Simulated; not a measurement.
## NiS2 (Vaesite): parallel and opposed starts: cost of one run

PBE with U = 6 eV on Ni d; plane-wave spin-polarised DFT, collinear, default PAW files, self-consistent single point. The cell holds 24 atoms.

To compare like with like, the orbital state of the lowest run so far is carried over.

The cell is doubled to 24 atoms to hold this order.

The input, input.yaml:

```yaml
crystal:
  lattice:
    - [5.6873, 0.0, 0.0]
    - [0.0, 5.6873, 0.0]
    - [0.0, 0.0, 11.3746]
  atoms:
    - { symbol: Ni, position: [0.0, 0.0, 0.0], spin: 2.0 }
    - { symbol: Ni, position: [0.0, 0.0, 0.5], spin: -2.0 }
    - { symbol: Ni, position: [0.5, 0.0, 0.25], spin: 2.0 }
[... 15 atom lines left out ...]
    - { symbol: S, position: [0.8955, 0.3955, 0.05225] }
    - { symbol: S, position: [0.8955, 0.3955, 0.55225] }
    - { symbol: S, position: [0.1045, 0.8955, 0.19775] }
    - { symbol: S, position: [0.1045, 0.8955, 0.69775] }
    - { symbol: S, position: [0.3955, 0.1045, 0.44775] }
    - { symbol: S, position: [0.3955, 0.1045, 0.94775] }
magnetization:
  spin_polarized: true
kpoints:
  mp_grid: { grid: [4, 4, 2] }
hamiltonian:
  xc: pbe
  hubbard:
    occupation_matrices:
      a0_more:
        matrix:
          - [0.9917, -0.0008, 0.0014, 0.0, 0.0006]
          - [-0.0008, 0.9906, 0.0006, 0.0012, -0.0006]
          - [0.0014, 0.0006, 0.9906, 0.0001, -0.0006]
          - [0.0, 0.0012, 0.0001, 0.9917, 0.0012]
          - [0.0006, -0.0006, -0.0006, 0.0012, 0.9906]
      a0_less:
        matrix:
          - [0.52, 0.2486, -0.1977, 0.0, 0.0509]
          - [0.2486, 0.8368, 0.0755, -0.0847, -0.0755]
          - [-0.1977, 0.0755, 0.8368, -0.1729, -0.0755]
          - [0.0, -0.0847, -0.1729, 0.52, -0.2576]
          - [0.0509, -0.0755, -0.0755, -0.2576, 0.8368]
      a1_more:
        matrix:
          - [0.9914, 0.0007, -0.001, 0.0001, 0.0003]
          - [0.0007, 0.9905, 0.0004, -0.0007, 0.0008]
          - [-0.001, 0.0004, 0.9909, -0.0007, 0.001]
          - [0.0001, -0.0007, -0.0007, 0.9916, 0.0014]
          - [0.0003, 0.0008, 0.001, 0.0014, 0.9912]
      a1_less:
        matrix:
          - [0.5167, -0.2478, 0.2041, -0.0073, 0.0385]
          - [-0.2478, 0.8351, 0.0759, 0.0918, 0.0723]
          - [0.2041, 0.0759, 0.8373, 0.1715, 0.0736]
          - [-0.0073, 0.0918, 0.1715, 0.5096, -0.2524]
          - [0.0385, 0.0723, 0.0736, -0.2524, 0.8472]
      a2_more:
        matrix:
          - [0.9916, 0.0011, 0.0013, 0.0001, -0.0002]
          - [0.0011, 0.9909, -0.001, -0.0005, -0.0004]
          - [0.0013, -0.001, 0.9912, 0.0004, 0.0008]
          - [0.0001, -0.0005, 0.0004, 0.9914, -0.001]
          - [-0.0002, -0.0004, 0.0008, -0.001, 0.9905]
      a2_less:
        matrix:
          - [0.5051, -0.2506, -0.1993, 0.0005, -0.0444]
          - [-0.2506, 0.8372, -0.0736, 0.091, -0.076]
          - [-0.1993, -0.0736, 0.8472, -0.1596, 0.0723]
          - [0.0005, 0.091, -0.1596, 0.5212, 0.2605]
          - [-0.0444, -0.076, 0.0723, 0.2605, 0.8352]
      a3_more:
        matrix:
          - [0.9915, -0.001, -0.0009, -0.0001, 0.0001]
          - [-0.001, 0.9912, -0.0008, 0.0009, 0.001]
          - [-0.0009, -0.0008, 0.9905, -0.0003, -0.0004]
          - [-0.0001, 0.0009, -0.0003, 0.9915, -0.0012]
          - [0.0001, 0.001, -0.0004, -0.0012, 0.9909]
      a3_less:
        matrix:
          - [0.5176, 0.2379, 0.2034, 0.0067, -0.0464]
          - [0.2379, 0.8472, -0.0723, -0.0929, 0.0736]
          - [0.2034, -0.0723, 0.8352, 0.1687, -0.0759]
          - [0.0067, -0.0929, 0.1687, 0.5086, 0.2625]
          - [-0.0464, 0.0736, -0.0759, 0.2625, 0.8373]
    sites:
      - { site: 0, l: d, u_eff: 6.0, starting_ns: [{ spin: up, occupation_matrix: a0_more }, { spin: down, occupation_matrix: a0_less }] }
      - { site: 1, l: d, u_eff: 6.0, starting_ns: [{ spin: up, occupation_matrix: a0_less }, { spin: down, occupation_matrix: a0_more }] }
      - { site: 2, l: d, u_eff: 6.0, starting_ns: [{ spin: up, occupation_matrix: a1_more }, { spin: down, occupation_matrix: a1_less }] }
      - { site: 3, l: d, u_eff: 6.0, starting_ns: [{ spin: up, occupation_matrix: a1_less }, { spin: down, occupation_matrix: a1_more }] }
      - { site: 4, l: d, u_eff: 6.0, starting_ns: [{ spin: up, occupation_matrix: a2_more }, { spin: down, occupation_matrix: a2_less }] }
      - { site: 5, l: d, u_eff: 6.0, starting_ns: [{ spin: up, occupation_matrix: a2_less }, { spin: down, occupation_matrix: a2_more }] }
      - { site: 6, l: d, u_eff: 6.0, starting_ns: [{ spin: up, occupation_matrix: a3_less }, { spin: down, occupation_matrix: a3_more }] }
      - { site: 7, l: d, u_eff: 6.0, starting_ns: [{ spin: up, occupation_matrix: a3_more }, { spin: down, occupation_matrix: a3_less }] }
scf:
  occupations: { method: fermi_dirac, width: 0.1 }
  lower_state_search: "off"
checkpoint:
  write: ground.run
  compress: false
  write_wavefunctions: false
  write_every: 100000
```

Run with:

```bash
$ dft run input.yaml --threads 4 --pin off --max-ram 15360MiB --backend cpu --events-out ev --progress --plain --runs-dir out
```

The cutoff in use is 420 eV. For reference, a run of the same kind (12 atoms, 30 k-points, 77 bands, 3,695 plane waves and two spins; 17 SCF cycles) took 29 s and 1.1 GiB on the same hardware.

Q: Estimate wall time and peak memory on 4 threads of Arm Neoverse V1, shared host.

A cutoff of 420 eV is a sphere of radius 10.5 Å⁻¹, so a cell of 368 Å³ holds about V·G³/6π² = 7,190 plane waves. Symmetry cuts the 4×4×2 mesh from 32 to 20 points. The run has 20 k-points, 154 bands, 7,283 plane waves and two spins. Taking the work of a cycle as k-points × spins × bands × plane waves, that is 2.6 times the reference, or 77 s at the reference's 17 cycles. The run needed 19 SCF cycles, which makes it about 86 s. One copy of the wavefunctions takes 0.67 GiB at 16 bytes a coefficient, against 0.25 GiB in the reference; grids, projectors and work arrays come on top. Measured: about 62 s, with a peak of 2.4 GiB. The run was quicker than this simple count says.

[Logs and program files are shortened in this print: banners, set-up blocks, solver, clock and traceback lines can be left out without a mark of their own.]

[Logs are printed without paths, hosts, clocks, repeated set-up lines and the standing remarks that a program may print on its own settings, such as how far it seeks lower states.]

[Hosts, paths, dates, database ids (printed as entryN), source tags and the programs' standing remarks are cut or masked in the printed files.]

[Where a cell is said to come from a database of computed structures, the database is the Materials Project.]
